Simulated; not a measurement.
# SiO2 (P3_121): Cu_Si, q = −2, part 2 of 2

How does the lattice of SiO2 (P3_121) respond to Cu_Si at charge −2, and which states lie at the filling edge? The model is a cell of 72 host atoms with 1 Si taken out and 1 Cu put in.

Plane-wave PAW DFT, r2SCAN; relaxation and single points of a defect supercell at fixed charge in a uniform background.

So far: The structure; Geometry, r2SCAN.

## (3) Levels and charges at this geometry

Level of this step: plane-wave PAW DFT, r2SCAN; single point of a charged defect supercell on the structure relaxed with r2SCAN; PAW set soft_1.

Defect states can disperse in a cell of this size, so the energy is taken again at a 2×2×2 shifted mesh, on the relaxed structure. This run also reports how far each state near the gap is spread, and the spin density at the nuclei.

The sampling is now a 2×2×2 shifted mesh.

qm2_M1.point/input.yaml

```yaml
crystal:
  checkpoint: "../qm2_M1.relax.run"
  host: checkpoint
total_charge: -2
basis:
  ecutwfc: 500
  xc_grid: 2
hamiltonian:
  xc: r2scan
  pseudopotentials: { kind: paw, paw: { folder: soft_1 } }
kpoints:
  mp_grid: { grid: [2, 2, 2], shift: [0.5, 0.5, 0.5] }
magnetization:
  spin_polarized: true
  initial_magnetization: 1
  spin_locking: { lock_magnetization: hard }
scf:
  occupations: { method: fermi_dirac, width: 0.01 }
  max_iter: 60
output:
  forces: true
  eigenvalues: true
  charged_corrections:
    epsilon: [2.49, 2.49, 2.52]
    static_epsilon: [4.64, 4.64, 4.86]
    defect_position: [0.265514, 0.265514, 0.5]
  eigenstates: { localisation: true }
  populations: true
  efg: {}
  band_densities: [{ bands: [v1, v1] }, { bands: [c1, c1] }]
  write_density: true
  write_potential: true
  volumetric_format: npy
  elf: true
checkpoint:
  read: "../qm2_M1.relax.run"
  write: "../qm2_M1.point.run"
  compress: false
  write_wavefunctions: false
  write_every: 100000
```

Launch:

```
$ dft run input.yaml --threads 4 --pin off --max-ram 15073MiB --backend cpu --events-out ev --progress --plain --runs-dir out
```

Numbers of over 12 decimals in the logs are rounded to 6 here.

The log of the run:

```text
[...]
crystal.checkpoint: the structure is that of <dir>, a `relax` run, at its step 10: its result, under r2scan at a charge of -2 e; 72 atoms read, 1 with a starting moment; crystal.structure_sha256 for this input is
[...]
Crystal: 72 atoms, lattice volume = 908.797 Å³
Basis set: ecut = 500 eV, 23025 PW (Γ), exchange–correlation on 144×144×160 points (8 copies of the dense FFT grid, shifted against one another)
Bands: 273, of which v1, the nominal top of the filled ones, is band 201 counted from 1 (200 counted from 0)
Symmetry: 1 space group operations
[...]
k-points: 4 of 8 (time reversal used)
[...]
Stability of the state it starts from, as read at its close in the collinear treatment: not read, because the mixer in use, unlike msr1, does not test its closes by its own steps (another_mixer); its run was given moments
Starting moments: Σ|m| = 1 μB on 1 of 72 sites; this step starts from the density that it was given
[...]
SCF iter   5: F=-48695.699044 eV  HF=-48695.699044 eV  |F-HF|=2.61e-8  |Δ(HF+E_count)|=   7.05e-8  Δρ=1.65e-6 (↑1.53e-6 ↓1.65e-6)  dr2=6.96e-8  dr2_τ=5.58e-10  dr2_m=2.57e-10  M=1.000 μB ∫|m|=1.081 μB  ethr=2.49e-11  ⟨swp⟩=12.0  Hψ=14323  notcnv=0
SCF 1 converged in 5 iterations: F = -48695.699044 eV  dr2 = 6.96e-8
[...]
this state was not tested for a lower state beside it, because the mixer in use, unlike msr1, does not test its closes by its own steps (another_mixer; see scf.mixing.algorithm and scf.lower_state_search)
SCF converged after 5 iterations
Magnetization: 1.0000 μB (201.0000 up, 200.0000 down)
Absolute magnetization: 1.0736 μB (∫|ρ↑−ρ↓|, with the PAW one-centre terms)
[...]
Per-site moments (μB) at R_I (Å): [(1.6675817288857875e-7, 0.663921), (0.000643284, 0.643807), (-7.076887608803941e-6, 0.661469), [... 69 left out ...]
Free energy (F): -48695.699044 eV
[...]
Internal energy: -48695.699044 eV  (E = F + TS)
E sigma→0 (E₀):  -48695.699044 eV
Fermi energy:    5.945263 (↑ 6.876190, ↓ 5.945263) eV
[...]
--- Forces (eV/Å), atoms counted from 1 ---
  atom   1  Si    -0.00340682    -0.00451944    -0.00073219
  atom   2  Si     0.00403547    -0.00137830    -0.00447349
  [... 1 atom left out ...]
  atom   4  O     -0.00152989    -0.00625075    -0.00155649
  [... 4 atoms left out ...]
  atom   9  O      0.00012733    -0.00221493    -0.00387209
  atom  10  Cu     0.00299498     0.00615984     0.00029036
  [... 1 atom left out ...]
  atom  12  Si    -0.00173426     0.00159895     0.00389895
  [... 1 atom left out ...]
  atom  14  O     -0.00132202    -0.00090573     0.00358747
  [... 1 atom left out ...]
  atom  16  O     -0.00529401    -0.00285166     0.00027739
  [... 13 atoms left out ...]
  atom  30  Si     0.00400938     0.00028762    -0.00203343
  [... 1 atom left out ...]
  atom  32  O     -0.00213055    -0.00151731     0.00106910
  [... 5 atoms left out ...]
  atom  38  Si    -0.00181778     0.00291154     0.00145206
  [... 34 atoms left out ...]
  max |Σ_I F_I| component: 9.94e-4 eV/Å
--- PAW observables at the nuclei: V_zz in 10²¹ V/m², potentials from the cell's mean, atoms counted from 1 ---
  [... 2 lines on atoms farther from the defect left out ...]
  atom   2  Si V_zz =    -4.962765   η = 0.1438   by run symmetry: allowed
            electrostatic potential = -1355.171298 V   contact ρ = 12846.238593 e/Å³   contact ρ_s (e/Å³): all electrons +0.024997, valence +0.024759
  [... 2 lines on atoms farther from the defect left out ...]
  atom   4  O  V_zz =    +5.227210   η = 0.5988   by run symmetry: allowed
[...]
atom   9  O  V_zz =    +5.234417   η = 0.6736   by run symmetry: allowed
[...]
atom  10  Cu V_zz =   -19.531966   η = 0.8333   by run symmetry: allowed
[...]
atom  12  Si V_zz =    -4.963732   η = 0.1436   by run symmetry: allowed
[...]
atom  14  O  V_zz =    +5.234441   η = 0.6721   by run symmetry: allowed
[...]
atom  16  O  V_zz =    +5.226802   η = 0.5988   by run symmetry: allowed
[...]
atom  30  Si V_zz =    -4.213910   η = 0.3415   by run symmetry: allowed
[...]
atom  32  O  V_zz =    +9.313489   η = 0.0580   by run symmetry: allowed
[...]
atom  38  Si V_zz =    -4.214255   η = 0.3407   by run symmetry: allowed
[...]
F Makov-Payne    = n/a  (the rows are of the electrons' constant alone; dft place-levels tells what screens the charge)
[...]
--- Band table (eV; the first three rows and the last of 8) ---
[...]
[... further k-points left out ...]
--- Löwdin populations: 72 sites ---
  site symbol       q [e]    m [muB]
     0     Si      2.2095    -0.0000
     1     Si      2.2815     0.0004
  [... 1 atom left out ...]
     3      O      6.9296     0.0603
  [... 4 atoms left out ...]
     8      O      6.9168     0.0847
     9     Cu     17.6599     0.6813
  [... 1 atom left out ...]
    11     Si      2.2815     0.0004
  [... 1 atom left out ...]
    13      O      6.9168     0.0847
  [... 1 atom left out ...]
    15      O      6.9296     0.0603
  [... 13 atoms left out ...]
    29     Si      2.2699     0.0014
  [... 1 atom left out ...]
    31      O      6.7971    -0.0002
  [... 5 atoms left out ...]
    37     Si      2.2699     0.0014
  [... 34 atoms left out ...]
  spilling = 0.013246 (of n_electrons = 401.000000)
--- Band densities, each state counted as filled ---
  window                                       electrons  max residual (eV)  cut levels
  bands: [v1, v1]                    1.000000 + 1.000000             1.9e-4           0
  bands: [c1, c1]                    1.000000 + 1.000000             1.1e-4           0
```

Run time: 3.4 min. Hardware: 4 threads of Arm Neoverse V2, shared host; peak memory 6.3 GiB.

The column dr2 measures how far the density is from self-consistency, as an energy; F and HF (Harris–Foulkes) agree once it is small.

Under r2SCAN at a 2×2×2 shifted mesh the largest force component on this structure is 0.01 eV/Å.

States next to the filling edge at the first k-point, on the run's own zero (eigenstates.tsv). The participation number counts the atoms that a state is spread over, of 72; bands count from 0.

```
spin  band  energy (eV)  occupation  participation  largest share on  share
down   194        2.962        1.00            5.2                O9   0.30
down   195        3.344        1.00            3.7               O16   0.36
down   196        3.858        1.00            2.3              Cu10   0.64
down   197        4.798        1.00            2.1              Cu10   0.68
down   198        4.901        1.00            1.8              Cu10   0.74
down   199        5.335        1.00            2.0              Cu10   0.70
down   200        6.555        0.00            1.9              Cu10   0.72
down   201        9.406        0.00           62.1               O61   0.03
down   202       10.143        0.00           51.9               O13   0.04
down   203       10.160        0.00           56.2               O23   0.03
down   204       10.338        0.00           55.4               O67   0.04
  up   195        3.266        1.00            3.8               O16   0.36
  up   196        3.706        1.00            2.3              Cu10   0.64
  up   197        4.252        1.00            2.7              Cu10   0.59
  up   198        4.389        1.00            4.2              Cu10   0.42
  up   199        4.447        1.00            2.4              Cu10   0.63
  up   200        4.766        1.00            2.4              Cu10   0.61
  up   201        9.400        0.00           62.5               O61   0.03
  up   202       10.135        0.00           51.5               O13   0.04
  up   203       10.157        0.00           55.6               O25   0.03
  up   204       10.330        0.00           56.3               O67   0.04
  up   205       10.876        0.00           59.9               O27   0.03
```

Under r2SCAN at the first k-point of a 2×2×2 shifted mesh, the highest filled state is spin down, spread over 2 of 72 atoms, and the lowest empty one, 1.22 eV above it, is spin down, spread over 2 of 72 atoms.

Löwdin populations of the atoms near the centre, and their excess over far atoms of the same element, which can also hold differences between inequivalent host sites (the log counts sites from 0):

```
atom  distance from the centre (Å)  electrons  excess
Cu10                          0.30     17.660       -
  O4                          1.80      6.930   0.129
 O16                          1.81      6.930   0.129
  O9                          1.99      6.917   0.116
 O14                          2.00      6.917   0.116
 Si2                          2.95      2.282   0.068
Si12                          2.95      2.282   0.068
Si38                          3.18      2.270   0.057
```

The largest moments in the atoms' spheres: Cu10 0.71, O14 0.05, O9 0.05, O4 0.04, O16 0.04, O34 0.00 μB.

Contact couplings A = (2/3) μ0 ge μB gN μN ρs / (2S h), for each element's most abundant magnetic isotope:

```
atom  isotope  distance from the centre (Å)  contact spin density (e/Å³)  A (MHz)
Cu10     63Cu                          0.30                       -0.606   -106.5
  O4      17O                          1.80                        0.325    -29.2
 O16      17O                          1.81                        0.324    -29.1
 O14      17O                          2.00                        0.256    -23.0
  O9      17O                          1.99                        0.256    -23.0
 Si2     29Si                          2.95                       0.0250     -3.3
Si12     29Si                          2.95                       0.0250     -3.3
Si38     29Si                          3.18                      -0.0235      3.1
Si30     29Si                          3.19                      -0.0235      3.1
 O44      17O                          4.19                       0.0343     -3.1
```

Spin density in the ac plane at fractional y = 0.266, through the centre, with atoms of Si and O and Cu within 0.45 Å of it.

Ten even steps from '_' (0.0 e/Å³) to '@' (1.1 e/Å³), each cell a mean:
```
________________________________________________________
________________________________________________________
________________________________________________________
________________________________________________________
________________________________________________________
________________________________________________________
________________________________________________________
________________________________________________________
________________________________________________________
________________________________________________________
________________::______________________________________
______________==@@==____________________________________
______________::**==____..______________________________
________________________________________________________
________________________________________________________
________________________________________________________
________________________________________________________
________________________________________________________
________________________________________________________
________________________________________________________
________________________________________________________
________________________________________________________
________________________________________________________
________________________________________________________
```
Columns run along a (9.8 Å), rows up along c (10.8 Å). Atoms in or near the plane, at fractional coordinates: Si at (0.27, 0.00), Si at (0.02, 0.33), O at (0.47, 0.46), Cu at (0.30, 0.50), Si at (0.00, 0.83), O at (0.13, 0.90), O at (0.43, 0.93), Si at (0.76, 0.00), Si at (0.51, 0.34), O at (0.94, 0.44), Si at (0.78, 0.49), Si at (0.50, 0.83), O at (0.92, 0.94).

Valence density in the ac plane at fractional y = 0.266, through the centre, with atoms of Si and O and Cu within 0.45 Å of it. It is the smooth field of the valence electrons, not physical close to the nuclei.

Values in e/Å³, 13 rows by 16 columns, each cell a mean:
```
 0  0  1  1  0  1  4  2  0  0  1  1  0  1  4  2
 0  1  2  1  0  0  2  1  0  1  1  1  0  0  1  1
 0  0  0  0  0  0  0  0  0  0  0  0  0  0  0  0
 0  0  0  0  0  0  0  0  1  1  0  0  0  0  0  0
 0  0  0  0  0  0  0  0  0  0  0  0  0  0  0  0
 0  0  0  0  3  1  0  0  0  0  0  0  0  0  0  0
 0  0  0  2 17  5  1  5  2  0  0  0  0  0  2  3
 1  0  1  1  1  0  1  3  1  0  1  1  1  0  3  4
 0  0  2  2  0  0  0  0  0  0  1  1  0  0  0  0
 1  0  0  0  0  0  0  0  1  0  0  0  0  0  0  0
 0  0  0  0  0  0  0  0  0  0  0  0  0  0  0  0
 0  0  0  0  0  0  0  0  0  0  0  0  0  0  0  0
 0  0  0  0  0  0  0  0  0  0  0  0  0  0  0  0
```
Columns run along a (9.8 Å), rows up along c (10.8 Å). Atoms in or near the plane, at fractional coordinates: Si at (0.27, 0.00), Si at (0.02, 0.33), O at (0.47, 0.46), Cu at (0.30, 0.50), Si at (0.00, 0.83), O at (0.13, 0.90), O at (0.43, 0.93), Si at (0.76, 0.00), Si at (0.51, 0.34), O at (0.94, 0.44), Si at (0.78, 0.49), Si at (0.50, 0.83), O at (0.92, 0.94).

ELF in the ac plane at fractional y = 0.266, through the centre, with atoms of Si and O and Cu within 0.45 Å of it. It is the smooth field of the valence electrons, not physical close to the nuclei.

Ten even steps from '_' (0.00) to '@' (0.83), each cell a mean:
```
==..--**%%%%++::::%%@@@@@@@@++..::++####==::--%%@@%%@@@@
++::**@@@@@@@@==--%%@@##%%@@**::++%%@@@@%%----@@@@##%%@@
----%%@@@@@@@@==..**%%@@@@@@==::##@@@@@@%%==..**%%@@@@@@
::::**@@@@@@##::__::++####==....==##%%%%##::__::==****--
--::::--====::______......::--==--::::--::..______......
****==..________________::++%%@@##==..______________::==
####==..__..--++++::____::**@@@@%%**::______________::++
++++::____--##%%##++..__..++%%%%##==..______________..--
....______--**####++..____..------..______......______..
__________..::::::....__________________..::::::..______
::________............::++##**--______..::::::....--====
##::______..::--==::..**@@@@@@##::____....::::::**%%@@@@
@@==____......::--..--%%##++@@%%--__::==--::::++@@%%##@@
@@==..==++++--......--%%%%##@@##::--**%%@@**::++@@%%++%%
##--==%%@@@@@@**::__::**%%@@##==::**@@@@@@%%--::**%%@@@@
::..==%%@@@@@@%%==____::==--::..::##@@@@@@%%--__::==++++
--::::**%%@@@@%%==______..::====----++##%%**::______..::
%%##==::--++++--..______::++%%%%**::....::..________::**
%%%%++..________________::**%%%%##==______________..--##
####==..________..______..++####++::______....______--**
====..______..::--::..____..----::______..::--::______--
__________....--==--..________________....----::..______
________......::::::..::::..________........::..::::--::
::____..::::..::::--**%%%%##::____..::....--::==##%%%%##
```
Columns run along a (9.8 Å), rows up along c (10.8 Å). Atoms in or near the plane, at fractional coordinates: Si at (0.27, 0.00), Si at (0.02, 0.33), O at (0.47, 0.46), Cu at (0.30, 0.50), Si at (0.00, 0.83), O at (0.13, 0.90), O at (0.43, 0.93), Si at (0.76, 0.00), Si at (0.51, 0.34), O at (0.94, 0.44), Si at (0.78, 0.49), Si at (0.50, 0.83), O at (0.92, 0.94).

From the caveats of place-levels on the r2SCAN run of this state at a 2×2×2 shifted mesh, each cut to its opening words:

- charge −2 (1 μB): it parts from the run at its places by a charge that spreads by about 1.9 Å along one vector (1.9 Å or more is wide), by its potential at epsilon [2.49, 2.49, [...]
- charge −2 (1 μB): its alignment with the host at atomic sites is doubtful: the mean over the far sites moves by -0.1240 eV from their farther parts to their nearer, more than [...]
- charge −2 (1 μB): flagged: stability check not made

## (4) Results

```
charge                                                                 : −2
total moment                                                           : 1.00 μB, locked in the input
energy gained in the first finished relaxation of this state as set up : 9.40 eV, from the randomly displaced start
largest displacement from the ideal sites                              : 0.57 Å
neighbours of Cu10                                                     : O 1.86, O 1.86, O 1.95, O 1.95, Si 3.10, Si 3.10, Si 3.11, Si 3.11 Å
correction by place-levels, image charge and alignment (r2SCAN)        : 1.47 eV
move of Cu10 off its site                                              : 0.31 Å
highest filled state at the first k-point                              : spin down, spread over 2 of 72 atoms
lowest empty state at the first k-point                                : 1.22 eV above it, spin down, spread over 2 of 72 atoms
largest moment in an atom's sphere                                     : 0.71 μB on Cu10
largest contact hyperfine coupling                                     : -107 MHz (63Cu, Cu10)
```

What this shows: At charge −2 the cell relaxes by 9.40 eV from its start (a figure that depends in part on that start) in its first finished relaxation; after the last one (r2SCAN) atoms stand up to 0.57 Å from the ideal sites; at the first k-point the highest filled state is spread over 2 of 72 atoms and the lowest empty one lies 1.22 eV above it. place-levels (r2SCAN) holds charge −2 at 1 μB, and puts (−1/−2) at 3.96 eV above the valence top, with a gap of 6.60 eV. The energy fell by 9.402 eV from the randomly displaced start; against the sites as typed, O14 ends farthest off, by 0.57 Å, once the mean shift is taken out. Against a neutral run at the same places, place-levels reads the difference in charge as wide (1.95 Å where it is widest against the cell, wide from 1.88 Å); the carrier so read can be that of either run. What this leaves open: r2SCAN makes the gap too small and tends to spread out bound carriers.

[Logs are printed without paths, hosts, clocks, repeated set-up lines and the standing remarks that a program may print on its own settings, such as how far it seeks lower states.]

[Hosts, paths, dates, database ids (printed as entryN), source tags and the programs' standing remarks are cut or masked in the printed files.]

[A defect's name tells the site on which it was built; relaxed atoms can leave that site.]

[For some hosts the program warned that the k-mesh of the response run may be too coarse for force constants and the static dielectric constant; such warnings are not shown here.]
